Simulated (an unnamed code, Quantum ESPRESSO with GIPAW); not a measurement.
# From a field gradient to a quadrupolar line: 43Ca in CaC2

A plane-wave PAW calculation (PBE, the unnamed code) gives this electric field gradient, in 10²¹ V/m² and Cartesian axes, at one Ca site of CaC2 (atom 1; CaC10; site symmetry 4/mmm):

```
      1.9961        0.0000        0.0000
      0.0000        1.9961        0.0000
      0.0000        0.0000       -3.9923
```

43Ca has spin 7/2, Q = -0.0408 barn and |γ|/2π = 2.8689 MHz/T. The cell is the I4/mmm form of a database entry, atoms relaxed, static and at 0 K. 

**Task.** Find C_Q, η_Q and ν_Q, and the shift and width of the central transition under fast MAS at 11.7 T and 14.1 T.

1. The tensor is symmetric and traceless. Its eigenvalues, ordered by size, are V_xx = 1.9961, V_yy = 1.9961 and V_zz = -3.9923.

2. η_Q = (V_xx − V_yy)/V_zz = 0.000.

3. C_Q = eQV_zz/h. One unit of 10²¹ V/m² with one barn gives 24.18 MHz, so C_Q = 24.18 × −0.0408 × −3.9923 = 3.939 MHz. A spectrum shows its size, not its sign.

4. ν_Q = 3C_Q/[2I(2I−1)] = 0.281 MHz in size, and P_Q = |C_Q|√(1 + η²/3) = 3.939 MHz.

5. The resonances lie at ν0 = 33.57 and 40.45 MHz, so ν_Q/ν0 is 0.008 at most and second order holds. The centre of gravity moves by δ_Q = −(3/40)(P_Q/ν0)² F × 10⁶ ppm, with F = [I(I+1) − 3/4]/[I²(2I−1)²] = 0.03401: -35.1 ppm at 11.7 T and -24.2 ppm at 14.1 T.

6. Summing the second-order term over orientations gives a full width of 75.2 ppm (2.5 kHz) and 51.8 ppm (2.1 kHz). In ppm both fall as 1/B²: (11.7/14.1)² = 0.689. The spinning rate must pass the static width for this shape to show cleanly.

Run time: 1.2 s on 2 threads of Arm Neoverse V2, shared host (unnamed code, SCF and fields at the nuclei, PBE, CaC2, 3 atoms, k-mesh 9×9×9, cutoff 420 eV).

[Banner, clock, file and message-heading lines were taken out of the pw.x and gipaw.x logs.]

[Logs are printed without paths, hosts, clocks, repeated set-up lines and the standing remarks that a program may print on its own settings, such as how far it seeks lower states.]

[Hosts, paths, dates, database ids (printed as entryN), source tags and the programs' standing remarks are cut or masked in the printed files.]

[This study's Quantum ESPRESSO runs used a patched development version (8.0dev).]
